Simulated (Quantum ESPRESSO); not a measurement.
# GaAs: the gap against the share of exact exchange, part 3 of 3

Aim: the gap of GaAs for a series of mixing parameters, and the slope.

Quantum ESPRESSO 7.5; DFT PBE, scalar-relativistic, plane waves, PseudoDojo norm-conserving pseudopotentials, table sr-pbe-0.4.1-standard (the session's first sound run).

So far. Step 7 (Hybrid run, α = 0.2): At α = 0.2 the gap is 1.091 eV, +153 meV from α = 0.15.

## (8) Hybrid run, α = 0.25

Level of this step: DFT HSE-type hybrid, scalar-relativistic, plane waves, PseudoDojo norm-conserving pseudopotentials, table sr-pbe-0.4.1-standard (Quantum ESPRESSO).

The geometry of step 7 again, with the exact exchange changed.

Input file scf.in:

```
&control
   calculation = 'scf'
   prefix = 'x'
   outdir = './tmp'
   pseudo_dir = './pseudo'
   tprnfor = .false.
   tstress = .false.
/
&system
   ibrav = 0
   nat = 2
   ntyp = 2
   ecutwfc = 84.0
   input_dft = 'hse'
   occupations = 'fixed'
   nbnd = 16
   nqx1 = 4
   nqx2 = 4
   nqx3 = 4
   ecutfock = 126
   exx_fraction = 0.25
/
&electrons
   conv_thr = 1.0d-08
   mixing_beta = 0.7
   electron_maxstep = 100
/
ATOMIC_SPECIES
 Ga     69.7230  Ga.upf
 As     74.9216  As.upf
CELL_PARAMETERS angstrom
     0.000000000    2.826850000    2.826850000
     2.826850000    0.000000000    2.826850000
     2.826850000    2.826850000    0.000000000
ATOMIC_POSITIONS crystal
 Ga     0.000000000   0.000000000   0.000000000
 As     0.750000000   0.750000000   0.750000000
K_POINTS automatic
 8 8 8 0 0 0
```

Started as:

```bash
$ OMP_NUM_THREADS=1 mpirun -n 4 pw.x -nk 4 -in scf.in > scf.out
```

Log:

```text
[banner, memory and clock lines left out]
Program PWSCF v.7.5

     IMPORTANT: XC functional enforced from input :
     Exchange-correlation= HSE
                           (   1   4  12   4   0   0   0)
     EXX-fraction              =        0.25
     Any further DFT definition will be discarded
     Please, verify this is what you really want

     EXX fraction changed:   0.25
     Message from routine setup :
     BEWARE: nonlinear core correction is not consistent with hybrid XC
[...]
convergence has been achieved in   2 iterations

     Using ACE for calculation of exact exchange
     ACE projected onto    16 (nbndproj) and applied to    16 (nbnd) bands
     BEWARE: negative dexx:  -0.798E-08

!!   total energy              =    -352.11028002 Ry
     Harris-Foulkes estimate   =    -352.11028002 Ry
     est. exchange err (dexx)  =          8.0E-09 Ry
     - averaged Fock potential =      13.56095517 Ry
     + Fock energy (ACE)       =      -6.78049101 Ry

     EXX self-consistency reached

     XML data file, charge density, pseudopotentials, collected wavefunctions
```

Wall time 6.1 min (4 MPI ranks of Arm Neoverse V2, shared host); peak memory 2.5 GiB.

At α = 0.25 the gap is 1.249 eV, +158 meV from α = 0.2.

## (9) Hybrid run, α = 0.3

Against step 8, at the same geometry, the exact exchange changes.

Edit scf.in of step 8 so:

```diff
@@ -20,3 +20,3 @@
    ecutfock = 126
-   exx_fraction = 0.25
+   exx_fraction = 0.3
 /
```

Log:

```text
[banner, memory and clock lines left out]
Program PWSCF v.7.5

     IMPORTANT: XC functional enforced from input :
     Exchange-correlation= HSE
                           (   1   4  12   4   0   0   0)
     EXX-fraction              =        0.25
     Any further DFT definition will be discarded
     Please, verify this is what you really want

     EXX fraction changed:   0.30
     Message from routine setup :
     BEWARE: nonlinear core correction is not consistent with hybrid XC
[...]
convergence has been achieved in   1 iterations

     Using ACE for calculation of exact exchange
     ACE projected onto    16 (nbndproj) and applied to    16 (nbnd) bands
     BEWARE: negative dexx:  -0.640E-08

!!   total energy              =    -349.51424930 Ry
     Harris-Foulkes estimate   =    -349.51424930 Ry
     est. exchange err (dexx)  =          6.4E-09 Ry
     - averaged Fock potential =      16.25444594 Ry
     + Fock energy (ACE)       =      -8.12722229 Ry

     EXX self-consistency reached

     XML data file, charge density, pseudopotentials, collected wavefunctions
```

It took 9.7 min on 4 MPI ranks; peak memory 2.5 GiB; 39 min of CPU time.

At α = 0.3 the gap is 1.412 eV, +164 meV from α = 0.25.

## (10) Hybrid run, α = 0.35

The geometry of step 9 again, with the exact exchange changed.

Edit scf.in of step 9 so:

```diff
@@ -20,3 +20,3 @@
    ecutfock = 126
-   exx_fraction = 0.3
+   exx_fraction = 0.35
 /
```

Log:

```text
[banner, memory and clock lines left out]
Program PWSCF v.7.5

     IMPORTANT: XC functional enforced from input :
     Exchange-correlation= HSE
                           (   1   4  12   4   0   0   0)
     EXX-fraction              =        0.25
     Any further DFT definition will be discarded
     Please, verify this is what you really want

     EXX fraction changed:   0.35
     Message from routine setup :
     BEWARE: nonlinear core correction is not consistent with hybrid XC
[...]
convergence has been achieved in   1 iterations

     Using ACE for calculation of exact exchange
     ACE projected onto    16 (nbndproj) and applied to    16 (nbnd) bands
     BEWARE: negative dexx:  -0.428E-08

!!   total energy              =    -346.92081325 Ry
     Harris-Foulkes estimate   =    -346.92081325 Ry
     est. exchange err (dexx)  =          4.3E-09 Ry
     - averaged Fock potential =      18.94162323 Ry
     + Fock energy (ACE)       =      -9.47081154 Ry

     EXX self-consistency reached

     XML data file, charge density, pseudopotentials, collected wavefunctions
```

Wall time 11 min (4 MPI ranks); peak memory 2.5 GiB; 44 min of CPU time.

At α = 0.35 the gap is 1.581 eV, +169 meV from α = 0.3.

## (11) Hybrid run, α = 0.4

Against step 10, at the same geometry, the exact exchange changes.

Edit scf.in of step 10 so:

```diff
@@ -20,3 +20,3 @@
    ecutfock = 126
-   exx_fraction = 0.35
+   exx_fraction = 0.4
 /
```

Log:

```text
[banner, memory and clock lines left out]
Program PWSCF v.7.5

     IMPORTANT: XC functional enforced from input :
     Exchange-correlation= HSE
                           (   1   4  12   4   0   0   0)
     EXX-fraction              =        0.25
     Any further DFT definition will be discarded
     Please, verify this is what you really want

     EXX fraction changed:   0.40
     Message from routine setup :
     BEWARE: nonlinear core correction is not consistent with hybrid XC
[...]
convergence has been achieved in   2 iterations

     Using ACE for calculation of exact exchange
     ACE projected onto    16 (nbndproj) and applied to    16 (nbnd) bands
     BEWARE: negative dexx:  -0.260E-08

!!   total energy              =    -344.32998312 Ry
     Harris-Foulkes estimate   =    -344.32998312 Ry
     est. exchange err (dexx)  =          2.6E-09 Ry
     - averaged Fock potential =      21.62241025 Ry
     + Fock energy (ACE)       =     -10.81123426 Ry

     EXX self-consistency reached

     XML data file, charge density, pseudopotentials, collected wavefunctions
```

The job ended after 8.4 min (4 MPI ranks; peak memory 2.5 GiB).

At α = 0.4 the gap is 1.754 eV, +173 meV from α = 0.35.

## (12) Hybrid run, α = 0.45

The geometry of step 11 again, with the exact exchange changed.

Edit scf.in of step 11 so:

```diff
@@ -20,3 +20,3 @@
    ecutfock = 126
-   exx_fraction = 0.4
+   exx_fraction = 0.45
 /
```

Log:

```text
[banner, memory and clock lines left out]
Program PWSCF v.7.5

     IMPORTANT: XC functional enforced from input :
     Exchange-correlation= HSE
                           (   1   4  12   4   0   0   0)
     EXX-fraction              =        0.25
     Any further DFT definition will be discarded
     Please, verify this is what you really want

     EXX fraction changed:   0.45
     Message from routine setup :
     BEWARE: nonlinear core correction is not consistent with hybrid XC
[...]
convergence has been achieved in   1 iterations

     Using ACE for calculation of exact exchange
     ACE projected onto    16 (nbndproj) and applied to    16 (nbnd) bands
     BEWARE: negative dexx:  -0.547E-08

!!   total energy              =    -341.74177035 Ry
     Harris-Foulkes estimate   =    -341.74177035 Ry
     est. exchange err (dexx)  =          5.5E-09 Ry
     - averaged Fock potential =      24.29712557 Ry
     + Fock energy (ACE)       =     -12.14856507 Ry

     EXX self-consistency reached

     XML data file, charge density, pseudopotentials, collected wavefunctions
```

Wall time 12 min (4 MPI ranks); peak memory 2.5 GiB.

At α = 0.45 the gap is 1.933 eV, +179 meV from α = 0.4.

## (13) Outcome

```
α = 0.01 : gap 0.542 eV
α = 0.05 : gap 0.651 eV
α = 0.1  : gap 0.792 eV
α = 0.15 : gap 0.938 eV
α = 0.2  : gap 1.091 eV
α = 0.25 : gap 1.249 eV
α = 0.3  : gap 1.412 eV
α = 0.35 : gap 1.581 eV
α = 0.4  : gap 1.754 eV
α = 0.45 : gap 1.933 eV
```

In words: The gap grows almost linearly with the share α of exact exchange: E_g = 0.48 eV + 3.16 eV · α, with a largest miss of 31 meV. A measured value of 1.42 eV (direct gap E0 at Gamma from PR; arxiv:0805.2212) is met at α ≈ 0.30. That share also absorbs what the calculation lacks: zero-point and thermal shifts, excitons and spin–orbit coupling. The exchange is screened beyond 1/ω with ω = 0.106 per bohr, so only its short-range part is mixed in. The gap is read on the 8×8×8 mesh, with exchange summed on 4×4×4 points; an extremum off the mesh would lower it, and a coarse exchange sum shifts gap and slope. Total energies of these runs are not comparable with the semilocal one. The pseudopotentials and their core corrections were made with PBE. Spin–orbit coupling is left out.

[Launcher and loader lines and one remark on files are left out of these logs.]

[Logs are printed without paths, hosts, clocks, repeated set-up lines and the standing remarks that a program may print on its own settings, such as how far it seeks lower states.]

[Hosts, paths, dates, database ids (printed as entryN), source tags and the programs' standing remarks are cut or masked in the printed files.]
